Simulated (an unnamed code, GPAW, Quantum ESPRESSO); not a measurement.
# Angle-resolved view of monolayer H-TaSe2, part 5 of 8

How far below the vacuum do the levels of monolayer H-TaSe2 lie, and where along the normal do they sit? The plain 1×1 cell leaves out the charge-density wave that the real sheet forms. Spin–orbit coupling is left out of the bands unless a step names it.

From the literature, measured:
- Band energy, upper non-dispersive band, below Fermi level: 0.3 eV (ARPES; MBE-grown monolayer on bilayer graphene; 10 K; Weak non-dispersive state, seen in the graphene K-point spectrum and overlapping graphene pi bands; charge density wave phase). “Controlling structure and interfacial interaction of monolayer TaSe2 on bilayer graphene”, 2024, pmc:11018566.
- Band energy, first non-dispersive CDW state, below Fermi level: 0.3 eV (ARPES; MBE monolayer on bilayer graphene; Weak non-dispersive feature seen near graphene K point, overlapping graphene pi bands; charge-density-wave phase on a substrate.). “Controlling structure and interfacial interaction of monolayer TaSe2 on bilayer graphene”, 2024, arxiv:2407.19207.

unnamed code, Quantum ESPRESSO 7.5 and GPAW 26.7.0; DFT, PBEsol, plane-wave PAW, default files, scalar-relativistic (the session's first sound run).

So far, work function, upper face (eV): step 3 (relaxation, PBEsol) 5.38; step 4 (layer-resolved bands, DOS and potential, PBEsol) 5.42; step 6 (Quantum ESPRESSO: planar potential) 5.42.

### 8. Quantum ESPRESSO: bands

Level of this step: DFT, PBEsol, plane waves, ultrasoft GBRV pseudopotentials, scalar-relativistic (Quantum ESPRESSO).

The bands are solved at chosen points on the fixed potential, and their plane-wave coefficients give each state's share by layer.

bands.in

```
&control
  calculation = 'bands'
  prefix = 'pes'
  outdir = './tmp'
  pseudo_dir = './pp'
  verbosity = 'high'
/
&system
  ibrav = 0
  nat = 3
  ntyp = 2
  ecutwfc = 40.0
  ecutrho = 200.0
  occupations = 'smearing'
  nbnd = 21
  smearing = 'fd'
  degauss = 0.00147
  nspin = 2
  starting_magnetization(2) = -0.046
/
&electrons
  conv_thr = 3e-09
  mixing_beta = 0.3
  electron_maxstep = 120
  mixing_mode = 'local-TF'
  diago_full_acc = .true.
/
ATOMIC_SPECIES
Se 78.9710 se_pbesol_v1.uspp.F.UPF
Ta 180.9479 ta_pbesol_v1.uspp.F.UPF
CELL_PARAMETERS angstrom
 3.389046932 -0.010261291 0.000000000
 1.704682095 2.929130136 0.000000000
 0.000000000 -0.000000000 18.328388340
ATOMIC_POSITIONS crystal
Se 0.833727249 0.833727249 0.591441326
Ta 0.500545501 0.500545501 0.500000000
Se 0.833727249 0.833727249 0.408558674
K_POINTS crystal
46
 0.50000000 0.00000000 0.00000000 1
 0.45833333 0.00000000 0.00000000 1
 0.41666667 0.00000000 0.00000000 1
 0.37500000 0.00000000 0.00000000 1
 0.33333333 0.00000000 0.00000000 1
 0.29166667 0.00000000 0.00000000 1
 ! [... 38 more points ...]
 0.04545455 -0.04545455 0.00000000 1
 0.02272727 -0.02272727 0.00000000 1
```

The run is started by

```console
$ OMP_NUM_THREADS=1 mpirun -n 8 pw.x -nk 8 -in bands.in > bands.out
```

The log of the run:

```text
[banner, memory and clock lines left out]
Program PWSCF v.7.5 starts

          URL

     Atomic positions and unit cell read from directory:
     ./tmp/pes.save/

     Message from routine setup:
     using ibrav=0 with symmetry is DISCOURAGED, use correct ibrav instead

     G-vector sticks info

     bravais-lattice index     =            0
     lattice parameter (alat)  =       6.4044  a.u.
     unit-cell volume          =    1229.9904 (a.u.)^3
     number of atoms/cell      =            3
     number of atomic types    =            2
     number of electrons       =        25.00
     number of Kohn-Sham states=           21
     kinetic-energy cutoff     =      40.0000  Ry
     charge density cutoff     =     200.0000  Ry
     Exchange-correlation= SLA  PW   PSX  PSC
                           (   1   4  10   8   0   0   0)

     celldm(1)=   6.404400  celldm(2)=   0.000000  celldm(3)=   0.000000
     celldm(4)=   0.000000  celldm(5)=   0.000000  celldm(6)=   0.000000

     crystal axes: (cart. coord. in units of alat)
               a(1) = (   0.999995  -0.003028   0.000000 )
               a(2) = (   0.502995   0.864289   0.000000 )
               a(3) = (   0.000000  -0.000000   5.408100 )

     reciprocal axes: (cart. coord. in units 2 pi/alat)
               b(1) = (  0.998246 -0.580955 -0.000000 )
               b(2) = (  0.003497  1.154985  0.000000 )
               b(3) = ( -0.000000  0.000000  0.184908 )

     PseudoPot. # 1 for Se read from file:
     ./pp/se_pbesol_v1.uspp.F.UPF
     Pseudo is Ultrasoft + core correction, Zval =  6.0
     Generated by new atomic code, or converted to UPF format
     Using radial grid of  877 points,  6 beta functions with:
                l(1) =   0
                l(2) =   0
                l(3) =   1
                l(4) =   1
                l(5) =   2
                l(6) =   2
     Q(r) pseudized with  8 coefficients,  rinner =    1.300   1.300   1.300
                                                       1.300   1.300

     PseudoPot. # 2 for Ta read from file:
     ./pp/ta_pbesol_v1.uspp.F.UPF
     Pseudo is Ultrasoft + core correction, Zval = 13.0
     Generated by new atomic code, or converted to UPF format
     Using radial grid of  921 points,  7 beta functions with:
                l(1) =   0
                l(2) =   0
                l(3) =   1
                l(4) =   1
                l(5) =   2
                l(6) =   2
                l(7) =   3
     Q(r) pseudized with  6 coefficients,  rinner =    1.300   1.300   1.300
                                                       1.300   1.300   1.300
                                                       1.300

     atomic species   valence    mass     pseudopotential
     Se                6.00    78.97100     Se( 1.00)
     Ta               13.00   180.94790     Ta( 1.00)

     Starting magnetic structure
     atomic species   magnetization
     Se              0.000
     Ta             -0.046

      2 Sym. Ops. (no inversion) found

                                    s                        frac. trans.

      isym =  1     identity

 cryst.   s( 1) = (     1          0          0      )
                  (     0          1          0      )
                  (     0          0          1      )

 cart.    s( 1) = (  1.0000000  0.0000000  0.0000000 )
                  (  0.0000000  1.0000000  0.0000000 )
                  (  0.0000000  0.0000000  1.0000000 )

      isym =  2     inv. 180 deg rotation - cart. axis [0,0,1]

 cryst.   s( 2) = (     1          0          0      )
                  (     0          1          0      )
                  (     0          0         -1      )

 cart.    s( 2) = (  1.0000000  0.0000000  0.0000000 )
                  (  0.0000000  1.0000000  0.0000000 )
                  (  0.0000000  0.0000000 -1.0000000 )

   Cartesian axes

     site n.     atom                  positions (alat units)
         1        Se     tau(   1) = (   1.2530842   0.7180571   3.1985738  )
         2        Ta     tau(   2) = (   0.7523152   0.4311005   2.7040499  )
         3        Se     tau(   3) = (   1.2530842   0.7180571   2.2095261  )

   Crystallographic axes

     site n.     atom                  positions (cryst. coord.)
         1        Se     tau(   1) = (  0.8337272  0.8337272  0.5914413  )
         2        Ta     tau(   2) = (  0.5005455  0.5005455  0.5000000  )
         3        Se     tau(   3) = (  0.8337272  0.8337272  0.4085587  )

     number of k points=    46  Fermi-Dirac smearing, width (Ry)=  0.0015
                       cart. coord. in units 2pi/alat
        k(    1) = (   0.4991228  -0.2904773   0.0000000), wk =   0.0217391
        k(    2) = (   0.4575292  -0.2662708   0.0000000), wk =   0.0217391
        k(    3) = (   0.4159357  -0.2420644   0.0000000), wk =   0.0217391
        k(    4) = (   0.3743421  -0.2178579   0.0000000), wk =   0.0217391
        k(    5) = (   0.3327485  -0.1936515   0.0000000), wk =   0.0217391
        k(    6) = (   0.2911550  -0.1694451   0.0000000), wk =   0.0217391
        k(    7) = (   0.2495614  -0.1452386   0.0000000), wk =   0.0217391
        k(    8) = (   0.2079678  -0.1210322   0.0000000), wk =   0.0217391
        k(    9) = (   0.1663743  -0.0968258   0.0000000), wk =   0.0217391
        k(   10) = (   0.1247807  -0.0726193   0.0000000), wk =   0.0217391
        k(   11) = (   0.0831871  -0.0484129   0.0000000), wk =   0.0217391
        k(   12) = (   0.0415936  -0.0242064   0.0000000), wk =   0.0217391
        k(   13) = (   0.0000000   0.0000000   0.0000000), wk =   0.0217391
        k(   14) = (   0.0417393   0.0239179   0.0000000), wk =   0.0217391
        k(   15) = (   0.0834785   0.0478359   0.0000000), wk =   0.0217391
        k(   16) = (   0.1252178   0.0717538   0.0000000), wk =   0.0217391
[...]
cryst. coord.
[...]
k(   39) = (   0.1818182  -0.1818182   0.0000000), wk =   0.0217391
        k(   40) = (   0.1590909  -0.1590909   0.0000000), wk =   0.0217391
        k(   41) = (   0.1363636  -0.1363636   0.0000000), wk =   0.0217391
        k(   42) = (   0.1136364  -0.1136364   0.0000000), wk =   0.0217391
        k(   43) = (   0.0909091  -0.0909091   0.0000000), wk =   0.0217391
        k(   44) = (   0.0681818  -0.0681818   0.0000000), wk =   0.0217391
        k(   45) = (   0.0454545  -0.0454545   0.0000000), wk =   0.0217391
        k(   46) = (   0.0227273  -0.0227273   0.0000000), wk =   0.0217391

     Dense  grid:    58649 G-vectors     FFT dimensions: (  30,  30, 160)

     Smooth grid:    42013 G-vectors     FFT dimensions: (  25,  25, 144)

[...]
Starting wfcs are   21 randomized atomic wfcs

     Band Structure Calculation
     Davidson diagonalization with overlap

     Computing kpt #:     1  of    12 on this pool

     Computing kpt #:     2  of    12 on this pool

     Computing kpt #:     3  of    12 on this pool

     Computing kpt #:     4  of    12 on this pool

     Computing kpt #:     5  of    12 on this pool

     Computing kpt #:     6  of    12 on this pool

     Computing kpt #:     7  of    12 on this pool

     Computing kpt #:     8  of    12 on this pool

     Computing kpt #:     9  of    12 on this pool

     Computing kpt #:    10  of    12 on this pool

     Computing kpt #:    11  of    12 on this pool

     Computing kpt #:    12  of    12 on this pool

     ethr =  1.20E-11,  avg # of iterations = 64.6

     End of band structure calculation

 ------ SPIN UP ------------

          k = 0.4991-0.2905 0.0000 (  5238 PWs)   bands (ev):

   -68.0424 -34.6975 -34.5064 -34.5057 -12.5667 -12.3209  -5.8736  -4.6190
    -3.7784  -2.5808  -1.7225  -0.8599  -0.5074   3.3184   3.6036   4.0942
     4.6954   5.0251   7.1718   7.2501   8.5119

          k = 0.4575-0.2663 0.0000 (  5238 PWs)   bands (ev):

   -68.0426 -34.6934 -34.5074 -34.5046 -12.6064 -12.3367  -5.8143  -4.5701
    -3.7933  -2.5597  -1.7160  -0.8715  -0.5381   3.2859   3.5063   4.0752
     4.8741   5.0117   7.1035   7.2220   8.3631

          k = 0.4159-0.2421 0.0000 (  5237 PWs)   bands (ev):

   -68.0431 -34.6811 -34.5099 -34.5017 -12.7195 -12.3823  -5.6436  -4.4269
    -3.8447  -2.4968  -1.6952  -0.9077  -0.6030   3.2012   3.3094   4.0129
     4.9704   5.2849   6.9445   7.1442   8.0179

          k = 0.3743-0.2179 0.0000 (  5243 PWs)   bands (ev):

   -68.0440 -34.6616 -34.5141 -34.4970 -12.8905 -12.4524  -5.3816  -4.1994
    -3.9444  -2.3935  -1.6567  -0.9715  -0.6411   3.0947   3.0995   3.8985
     4.8974   5.7506   6.7618   6.9966   7.5952

          k = 0.3327-0.1937 0.0000 (  5257 PWs)   bands (ev):

   -68.0451 -34.6361 -34.5195 -34.4910 -13.0996 -12.5398  -5.0649  -4.0863
    -3.9034  -2.2524  -1.5955  -1.0654  -0.5997   2.8992   3.0042   3.7327
     4.7880   6.0384   6.6392   6.7396   7.3333

          k = 0.2912-0.1694 0.0000 (  5281 PWs)   bands (ev):

   -68.0464 -34.6064 -34.5258 -34.4839 -13.3268 -12.6366  -4.7993  -4.1761
    -3.5603  -2.0772  -1.5066  -1.1879  -0.4631   2.7287   2.9529   3.5329
     4.6382   5.9280   6.4162   6.5885   7.3304

          k = 0.2496-0.1452 0.0000 (  5285 PWs)   bands (ev):

   -68.0478 -34.5739 -34.5325 -34.4764 -13.5548 -12.7352  -4.8298  -3.9625
    -3.1957  -1.8738  -1.3872  -1.3319  -0.2533   2.6090   2.9540   3.3297
     4.4473   5.6576   6.0874   6.4226   7.4069

          k = 0.2080-0.1210 0.0000 (  5299 PWs)   bands (ev):

   -68.0492 -34.5414 -34.5393 -34.4688 -13.7692 -12.8289  -5.0407  -3.5507
    -2.8374  -1.6506  -1.4855  -1.2416  -0.0165   2.5676   3.0056   3.1587
     4.2209   5.3764   5.7847   6.1855   7.2512

          k = 0.1664-0.0968 0.0000 (  5295 PWs)   bands (ev):

[...]
3.9728   5.1180   5.5231   5.8939   6.8622

          k = 0.1248-0.0726 0.0000 (  5287 PWs)   bands (ev):

[...]
3.7255   4.8817   5.3105   5.5384   6.4661

          k = 0.0832-0.0484 0.0000 (  5285 PWs)   bands (ev):

[...]
3.5096   4.6367   5.1515   5.1859   6.1942

          k = 0.0416-0.0242 0.0000 (  5280 PWs)   bands (ev):

[...]
3.3785   4.3677   4.9704   5.0503   6.0433

          k = 0.0000 0.0000 0.0000 (  5277 PWs)   bands (ev):

[...]
3.4113   4.2240   4.9066   5.0148   5.9944

          k = 0.0417 0.0239 0.0000 (  5279 PWs)   bands (ev):

[...]
3.3845   4.3674   4.9703   5.0503   6.0433

          k = 0.0835 0.0478 0.0000 (  5285 PWs)   bands (ev):

[...]
3.5068   4.6364   5.1514   5.1856   6.1939

          k = 0.1252 0.0718 0.0000 (  5283 PWs)   bands (ev):

[...]
3.7229   4.8815   5.3105   5.5379   6.4653

          k = 0.1670 0.0957 0.0000 (  5295 PWs)   bands (ev):

[...]
k = 0.2087 0.1196 0.0000 (  5301 PWs)   bands (ev):

[...]
k = 0.2504 0.1435 0.0000 (  5285 PWs)   bands (ev):

[...]
k = 0.2922 0.1674 0.0000 (  5279 PWs)   bands (ev):

[...]
k = 0.3339 0.1913 0.0000 (  5257 PWs)   bands (ev):

[...]
k = 0.3757 0.2153 0.0000 (  5243 PWs)   bands (ev):

[...]
k = 0.4174 0.2392 0.0000 (  5236 PWs)   bands (ev):

[...]
k = 0.4591 0.2631 0.0000 (  5234 PWs)   bands (ev):

[...]
k = 0.5009 0.2870 0.0000 (  5238 PWs)   bands (ev):

[...]
k = 0.4748-0.8285 0.0000 (  5228 PWs)   bands (ev):

[...]
k = 0.4522-0.7891 0.0000 (  5218 PWs)   bands (ev):

[...]
k = 0.4296-0.7496 0.0000 (  5236 PWs)   bands (ev):

[...]
k = 0.4069-0.7102 0.0000 (  5220 PWs)   bands (ev):

[...]
------ SPIN DOWN ----------

[...]
k = 0.0000 0.0000 0.0000 (  5277 PWs)   bands (ev):

[...]
k = 0.0417 0.0239 0.0000 (  5279 PWs)   bands (ev):

[...]
k = 0.0835 0.0478 0.0000 (  5285 PWs)   bands (ev):

[...]
k = 0.1252 0.0718 0.0000 (  5283 PWs)   bands (ev):

[...]
k = 0.1670 0.0957 0.0000 (  5295 PWs)   bands (ev):

[...]
k = 0.2087 0.1196 0.0000 (  5301 PWs)   bands (ev):

[...]
k = 0.2504 0.1435 0.0000 (  5285 PWs)   bands (ev):

[...]
k = 0.2922 0.1674 0.0000 (  5279 PWs)   bands (ev):

[...]
k = 0.3339 0.1913 0.0000 (  5257 PWs)   bands (ev):

[...]
k = 0.3757 0.2153 0.0000 (  5243 PWs)   bands (ev):

[...]
k = 0.4174 0.2392 0.0000 (  5236 PWs)   bands (ev):

[...]
k = 0.4591 0.2631 0.0000 (  5234 PWs)   bands (ev):

[...]
k = 0.5009 0.2870 0.0000 (  5238 PWs)   bands (ev):

[...]
k = 0.1809-0.3156 0.0000 (  5255 PWs)   bands (ev):

[...]
4.8912   6.3016   6.6825   7.1960   7.4546

          k = 0.1583-0.2762 0.0000 (  5263 PWs)   bands (ev):

[...]
4.7253   5.9435   6.3275   6.8502   7.6627

          k = 0.1356-0.2367 0.0000 (  5277 PWs)   bands (ev):

[...]
4.5022   5.6177   6.0038   6.5205   7.5980

          k = 0.1130-0.1973 0.0000 (  5311 PWs)   bands (ev):

[...]
4.2401   5.3298   5.7178   6.1973   7.2286

          k = 0.0904-0.1578 0.0000 (  5291 PWs)   bands (ev):

   -68.0507 -34.5467 -34.5031 -34.4614 -13.9961 -12.9285  -5.3129  -2.9884
    -2.3953  -1.6935  -1.5826  -0.8735   0.2463   2.6532   2.9757   3.0896
     3.9654   5.0777   5.4756   5.8556   6.7785

          k = 0.0678-0.1184 0.0000 (  5287 PWs)   bands (ev):

   -68.0518 -34.5516 -34.4799 -34.4549 -14.1368 -12.9908  -5.4952  -2.5961
    -2.1769  -1.7926  -1.2541  -0.8529   0.3651   2.8411   3.0302   3.2038
     3.7072   4.8485   5.2814   5.4843   6.4121

          k = 0.0452-0.0789 0.0000 (  5301 PWs)   bands (ev):

   -68.0525 -34.5554 -34.4618 -34.4505 -14.2408 -13.0368  -5.6315  -2.2621
    -1.9898  -1.8782  -1.0138  -0.8387   0.4351   3.0721   3.1374   3.3089
     3.4951   4.6086   5.1375   5.1545   6.1722

          k = 0.0226-0.0395 0.0000 (  5283 PWs)   bands (ev):

   -68.0530 -34.5576 -34.4502 -34.4477 -14.3046 -13.0650  -5.7156  -2.0325
    -1.9345  -1.8598  -0.8757  -0.8279   0.4678   3.2519   3.2991   3.3557
     3.3789   4.3544   4.9633   5.0466   6.0381

     XML data file, pseudopotentials, collected wavefunctions

```

A(k,E), total, spin up over k along the path and E. Zero: Fermi level.

Values in eV⁻¹, 12 rows by 16 columns, each cell a mean:
```
1.4 0.9 1.0 1.0 1.2 0.9 0.9 1.1 1.8 2.0 1.3 1.1 0.5 0.6 0.9 1.2
1.7 2.0 2.0 3.2 3.3 2.3 2.1 1.8 1.6 1.2 0.7 0.9 1.8 1.8 2.3 3.3
0.1 0.2 0.7 0.2 0.2 0.6 0.4 0.1 0.1 0.1 0.8 0.7 0.5 0.9 0.6 0.2
0.1 0.1 0.1 0.3 0.3 0.1 0.1 0.1 0.1 0.1 0.4 0.3 0.1 0.1 0.1 0.3
0.4 0.4 0.9 0.8 0.8 0.9 0.6 0.3 0.6 0.9 0.6 0.7 0.9 0.9 0.9 0.8
1.6 1.8 1.8 1.8 1.8 1.8 1.8 1.7 1.3 0.4 0.1 0.2 0.8 1.2 1.5 1.9
1.4 1.4 1.3 2.4 2.5 1.5 1.3 1.5 1.3 1.5 0.9 0.9 0.9 1.2 2.1 2.5
0.5 0.4 1.2 0.3 0.1 1.1 0.7 0.4 0.6 1.3 1.9 2.0 1.4 1.4 0.9 0.1
1.5 1.6 0.5 0.1 0.0 0.2 1.4 1.6 1.4 1.1 1.1 1.2 1.7 1.4 0.1 0.0
0.6 0.8 0.8 0.7 0.7 0.8 0.7 0.8 0.5 1.1 1.5 1.4 0.8 0.4 0.8 0.7
0.5 0.1 0.0 0.2 0.3 0.1 0.0 0.3 0.7 0.2 0.1 0.1 0.0 0.0 0.1 0.3
0.0 0.0 0.0 0.0 0.0 0.0 0.0 0.0 0.0 0.0 0.0 0.0 0.0 0.0 0.0 0.0
```
Columns: k along the path (Å⁻¹) from 0 to 4.00 (not evenly spaced); rows upwards: E (eV) from -7.7 to 4.84.

Peaks of A(k,E) at the labelled points: for each region the eleven nearest the zero at most, each over 6 % of that point's highest, and the highest may be left out; weight and spread sum the levels within three half widths or 0.3 eV, so near peaks share levels. Peaks of the spectral function, the first 40 of 109 rows:

| point | weight on | E (eV) | A (1/eV) | weight near the peak | rms spread of levels (eV) |
| --- | --- | --- | --- | --- | --- |
| S | total | -4.48 | 6.486 | 2 | 0 |
| S | total | -3.64 | 6.507 | 2 | 0 |
| S | total | -2.46 | 6.5 | 2 | 0 |
| S | total | -1.6 | 6.574 | 2 | 0 |
| S | total | -0.72 | 6.941 | 2 | 0 |
| S | total | -0.38 | 6.927 | 2 | 0 |
| S | total | 3.46 | 7.215 | 4 | 0.143 |
| S | total | 3.74 | 7.375 | 4 | 0.143 |
| S | total | 4.22 | 6.968 | 2 | 0 |
| S | total | 4.82 | 7.134 | 2 | 0 |
| S | top | -5.74 | 1.805 | 0.561 | 0 |
| S | top | -4.48 | 2.259 | 0.702 | 0 |
| S | top | -3.64 | 1.54 | 0.469 | 0 |
| S | top | -2.46 | 1.563 | 0.479 | 0 |
| S | top | -1.6 | 2.024 | 0.62 | 0 |
| S | top | -0.72 | 2.284 | 0.689 | 0 |
| S | top | -0.38 | 1.11 | 0.29 | 0 |
| S | top | 3.74 | 0.795 | 0.273 | 0.113 |
| S | top | 4.22 | 1.489 | 0.442 | 0 |
| S | top | 4.82 | 1.475 | 0.411 | 0 |
| S | middle | -4.48 | 1.017 | 0.301 | 0 |
| S | middle | -3.64 | 2.889 | 0.899 | 0 |
| S | middle | -2.46 | 2.154 | 0.664 | 0 |
| S | middle | -1.6 | 1.65 | 0.496 | 0 |
| S | middle | -0.72 | 1.32 | 0.314 | 0 |
| S | middle | -0.38 | 3.795 | 1.16 | 0 |
| S | middle | 3.46 | 6.308 | 3.165 | 0.141 |
| S | middle | 3.72 | 5.026 | 3.165 | 0.141 |
| S | middle | 4.22 | 2.919 | 0.795 | 0 |
| S | middle | 4.82 | 3.623 | 1.022 | 0 |
| Γ | total | -5.62 | 6.365 | 2 | 0 |
| Γ | total | -1.82 | 15.05 | 6 | 0.066 |
| Γ | total | -0.7 | 12.92 | 4 | 0.005 |
| Γ | total | 0.6 | 6.483 | 2 | 0 |
| Γ | total | 3.48 | 20.33 | 8 | 0.051 |
| Γ | total | 4.36 | 6.933 | 2 | 0 |
| Γ | top | -5.62 | 1.403 | 0.441 | 0 |
| Γ | top | -1.78 | 2.616 | 1.208 | 0.069 |
| Γ | top | -1.7 | 2.745 | 1.208 | 0.069 |
| Γ | top | -0.7 | 2.939 | 0.911 | 0.005 |

Levels are drawn here with a half width of 0.1 eV, so heights of A(k,E) don't compare between steps with other widths.

[end of part 5 of 8]

[Logs are printed without paths, hosts, clocks, repeated set-up lines and the standing remarks that a program may print on its own settings, such as how far it seeks lower states.]

[Hosts, paths, dates, database ids (printed as entryN), source tags and the programs' standing remarks are cut or masked in the printed files.]

[Maps of the electrostatic potential energy from the unnamed code leave out the sawtooth potential of an applied field or a dipole correction, so their vacuum need not be flat; work functions include it.]
